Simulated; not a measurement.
The system is Ba3NbFe3Si2O14, space group P321.

```
Ba Nb Fe Si O
1.0
     8.70422    0.00000    0.00000
    -4.35211    7.53807    0.00000
     0.00000    0.00000    5.31931
Ba Nb Fe Si O
3 1 3 2 14
Direct
  0.57137 0.57137 0.00000
  0.42863 0.00000 0.00000
  0.00000 0.42863 0.00000
  0.00000 0.00000 0.00000
  0.00000 0.74449 0.50000
  0.25551 0.25551 0.50000
  0.74449 0.00000 0.50000
  0.66667 0.33333 0.47652
  0.33333 0.66667 0.52348
  0.17596 0.69880 0.64820
  0.52285 0.82404 0.64820
  0.47715 0.30120 0.35180
  0.88814 0.78337 0.77639
  0.33333 0.66667 0.22026
  0.11186 0.89524 0.22361
  0.30120 0.47715 0.64820
  0.21663 0.10476 0.77639
  0.10476 0.21663 0.22361
  0.66667 0.33333 0.77974
  0.82404 0.52285 0.35180
  0.69880 0.17596 0.35180
  0.78337 0.88814 0.22361
  0.89524 0.11186 0.77639
```

Level of theory: PBEsol with U = 4.5 eV on Fe d; plane-wave spin-polarised DFT, collinear, default PAW files, self-consistent single point. Run with cutoff 420 eV, 4×4×4 k-mesh, Fermi-Dirac occupations, smearing width 0.02 eV, initial order ferro +++, supercell matrix ([1, 0, 0], [0, 1, 0], [0, 0, 1]), start orbitals atoms, starting moments on Fe, summing to 12 μB. The run is spin-polarised. Functional: PBEsol with U = 4.5 eV on Fe d. The cell is a computed entry of a database, at its computed volume; whether it is the phase that this substance takes at low temperature was not checked, so the results belong to this structure alone.

In doubt: warnings of the run leave room for a lower electronic state, so energies may not be the lowest and differences between runs may mislead.

Predict the site moment.

The site moments add up to 12.99 μB, near the cell's 15.00 μB; the rest lies between the atoms. Symmetry leaves 7 kinds of site among the 23 atoms, and equivalent atoms carry values of equal size. Of the site moment by atom, the largest in size is 3.76 μB, on Fe5.

Site moment by atom:

```
atom  site moment (μB)
 Ba1              0.01
 Ba2              0.01
 Ba3              0.01
 Nb4              0.06
 Fe5              3.76
 Fe6              3.76
 Fe7              3.76
 Si8              0.01
 Si9              0.01
 O10              0.11
 O11              0.11
 O12              0.11
 O13              0.16
 O14              0.00
 O15              0.16
 O16              0.11
 O17              0.16
 O18              0.16
 O19              0.00
 O20              0.11
 O21              0.11
 O22              0.16
 O23              0.16
```

Run time: 3 s on 1 × NVIDIA GB200 with 32 threads of Arm Neoverse V2, shared host (SCF, PBEsol+U, spin-polarised, Ba3NbFe3Si2O14, 23 atoms, k-mesh 4×4×4, cutoff 420 eV).

[Logs and program files are shortened in this print: banners, set-up blocks, solver, clock and traceback lines can be left out without a mark of their own.]

[Logs are printed without paths, hosts, clocks, repeated set-up lines and the standing remarks that a program may print on its own settings, such as how far it seeks lower states.]

[Hosts, paths, dates, database ids (printed as entryN), source tags and the programs' standing remarks are cut or masked in the printed files.]

[Where a cell is said to come from a database of computed structures, the database is the Materials Project.]
